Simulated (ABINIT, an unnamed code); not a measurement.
# A GW run on AlBiO3 (R3c) in ABINIT, with inputs changed

Aim: change inputs of a GW run on AlBiO3 (R3c) and see what moves.

Main program and level: ABINIT 10.8.3; LDA and many-body steps on it, plane waves.

This is a report of a sequence of runs, with most program output left out.

## 1. The starting structure

Symmetry: R3c, No. 161, trigonal system. The conventional cell has a = 5.415 Å, b = 5.415 Å, c = 13.429 Å, α = 90.00°, β = 90.00°, γ = 120.00°. Al has 6 O at 1.90 to 2.00 Å nearest. Nearest to Bi lie 6 O at 2.35 to 2.48 Å. Nearest to O lie 2 Al at 1.90 to 2.00 Å and 2 Bi at 2.35 to 2.48 Å. Farther neighbours and most contacts between anions are not listed.

The cell and positions are those that the Materials Project relaxed with its own functionals (PBE, PBE+U or r2SCAN), kept fixed. Spin-orbit coupling is left out unless a step names it.

## 2. Screening, 2×2×2 mesh, 119 bands, screening to 114.3 eV

This step: ABINIT 10.8.3; RPA screening on LDA, plane waves, norm-conserving pseudopotentials.

The RPA dielectric matrix is built and inverted for each q.

The input, run.abi:

```
acell 3*1.0 Angstrom
rprim 
  2.707567034593 1.563214556293 4.476274562592
  -2.707567034593 1.563214556293 4.476274562592
  0.000000000000 -3.126429112520 4.476274562616
ntypat 3
znucl 13 83 8
natom 10
typat 1 1 2 2 3 3 3 3 3 3
xred 
  0.278610000000 0.278610000000 0.278610000000
  0.778610000000 0.778610000000 0.778610000000
  0.005585000000 0.005585000000 0.005585000000
  0.505585000000 0.505585000000 0.505585000000
  0.549875000000 0.084381000000 0.985051000000
  0.049875000000 0.485051000000 0.584381000000
  0.985051000000 0.549875000000 0.084381000000
  0.485051000000 0.584381000000 0.049875000000
  0.584381000000 0.049875000000 0.485051000000
  0.084381000000 0.985051000000 0.549875000000
pp_dirpath "pseudos"
pseudos "Al.upf, Bi.upf, O.upf"
ecut 42
ngkpt 2 2 2
nshiftk 1
shiftk 0 0 0
kptopt 1
chksymbreak 0
istwfk *1
occopt 1
irdwfk 1
optdriver 3
nband 119
ecuteps 4.2
inclvkb 2
awtr 1
symchi 1
indata_prefix "in"
outdata_prefix "out"
tmpdata_prefix "tmp"
```

Run with:

```
$ OMP_NUM_THREADS=1 mpirun -n 4 abinit run.abi > log
```

Wall time 61 s (4 MPI ranks of Arm Neoverse V1, shared host); peak memory 1.8 GiB.

Numbers from this step:

```yaml
eps_infinity_with_local_fields_on_this_mesh_along_the_program_s_q_direction: 7.608
the_same_without_local_fields: 8.444
plasma_frequency: 32.67 eV
plane_waves_in_the_screening_matrix: 331
```

Local fields lower ε∞ by 10 %. On a Γ-centred mesh this coarse the value itself is usually too large, while a short band sum pulls it down.

## 3. Base

The self-energy is evaluated for the states that the input lists, and the levels follow from it, in one-shot runs by the linearised quasiparticle equation.

This step: G0W0 on LDA, plane waves, norm-conserving pseudopotentials.

Edit run.abi of step 2 so:

```diff
@@ -31,8 +31,17 @@
 irdwfk 1
-optdriver 3
+optdriver 4
 nband 119
+gwcalctyp 0
+ecutsigx 42
+symsigma 1
+nkptgw 2
+kptgw 
+  0.5000000000 0.5000000000 0.0000000000
+  0.0000000000 0.0000000000 0.0000000000
+bdgw 
+  43 46
+  42 46
 ecuteps 4.2
-inclvkb 2
-awtr 1
-symchi 1
+irdscr 1
+ppmodel 1
 indata_prefix "in"
```

The job ended after 13 s (4 MPI ranks; peak memory 1.4 GiB; 51 s of CPU time).

This step gave:

```
G0W0 gap on the points computed              : 3.944 eV
starting gap on the mesh                     : 2.979 eV
k of the valence top                         : 0.5, 0.5, 0
k of the conduction bottom                   : 0.5, 0.5, 0
Z at the valence top                         : 0.796
Z at the conduction bottom                   : 0.837
least direct G0W0 gap on the computed points : 3.944 eV
```

The gap on the mesh goes from 2.98 eV to 3.94 eV, a correction of +0.96 eV.

## 4. Fewer bands in the self-energy

Edit run.abi of step 3 so:

```diff
@@ -32,3 +32,3 @@
 optdriver 4
-nband 119
+nband 50
 gwcalctyp 0
```

The job ended after 8.7 s (4 MPI ranks; peak memory 1.2 GiB).

This step gave:

```
G0W0 gap on the points computed              : 4.331 eV
starting gap on the mesh                     : 2.979 eV
k of the valence top                         : 0.5, 0.5, 0
k of the conduction bottom                   : 0.5, 0.5, 0
Z at the valence top                         : 0.81
Z at the conduction bottom                   : 0.86
least direct G0W0 gap on the computed points : 4.331 eV
```

## 5. Exchange cutoff of one hartree

Edit run.abi of step 4 so:

```diff
@@ -32,5 +32,5 @@
 optdriver 4
-nband 50
+nband 119
 gwcalctyp 0
-ecutsigx 42
+ecutsigx 1
 symsigma 1
```

The job ended after 4.7 s (4 MPI ranks; peak memory 0.37 GiB; 19 s of CPU time).

The run ended normally, though the input holds a fault or crude settings.

The fault put into this input: exchange cutoff of one hartree. It printed a gap of 1.33 eV, an artefact of the input.

## 6. Side by side

Times are wall times on 4 MPI ranks of Arm Neoverse V1, shared host, good to a factor of about two. A run's time includes the screening step that it read.

| run | mesh | bands | screening cutoff (eV) | DFT gap (eV) | gap on the mesh (eV) | direct (eV) | ε∞ used | time |
| --- | --- | --- | --- | --- | --- | --- | --- | --- |
| base | 2×2×2 | 119 | 114.3 | 2.979 | 3.944 | 3.944 | 7.61 | 74 s |
| fewer bands in the self-energy | 2×2×2 | 50 | 114.3 | 2.979 | 4.331 | 4.331 | 7.61 | 70 s |

## 7. Results

```json
{
  "base": "3.944 eV",
  "fewer bands in the self-energy": "4.331 eV",
  "known limits": "not at the basis limit; no spin-orbit coupling; coarse k mesh"
}
```

**Reading.** Fewer bands in the self-energy: +0.387 eV against base (keys changed: nband). Bands and cutoff are finite, so the gap is not at the basis limit. The miss can reach some tenths of an eV and take either sign; the mesh is an error of its own. In the G0W0 runs levels were corrected at 2 k points alone, so a gap called «on the mesh» is the least over those, and an edge elsewhere would be missed. A denser mesh or path gives a starting gap of 2.83 eV: the GW mesh misses a band edge, so its gaps are not the fundamental one. The 2×2×2 mesh is coarse for this cell, which bears on the long-range parts of exchange and screening. Where an edge is built on 6p states of lead, bismuth or thallium, scalar-relativistic gaps usually stand too wide, by a few tenths to over one eV. The many-body steps are scalar-relativistic: spin-orbit coupling is not in them.

[Paths, hosts, dates, memory and timing lines, banners, echoed tables and standing remarks are left out of the program output.]

[Logs are printed without paths, hosts, clocks, repeated set-up lines and the standing remarks that a program may print on its own settings, such as how far it seeks lower states.]

[Runs of the session that timed out or met a known fault of the program may be left out.]

[Hosts, paths, dates, database ids (printed as entryN), source tags and the programs' standing remarks are cut or masked in the printed files.]

[G0W0 gaps are taken among the corrected bands and points alone; a level outside them can change the order at an edge.]

[Where the unnamed code stands beside ABINIT at settings called matched, ABINIT's density can come from a denser mesh and the files from another edition; pairs whose starting gaps differed by over 0.03 eV were left out, so agreement reads better than it is.]
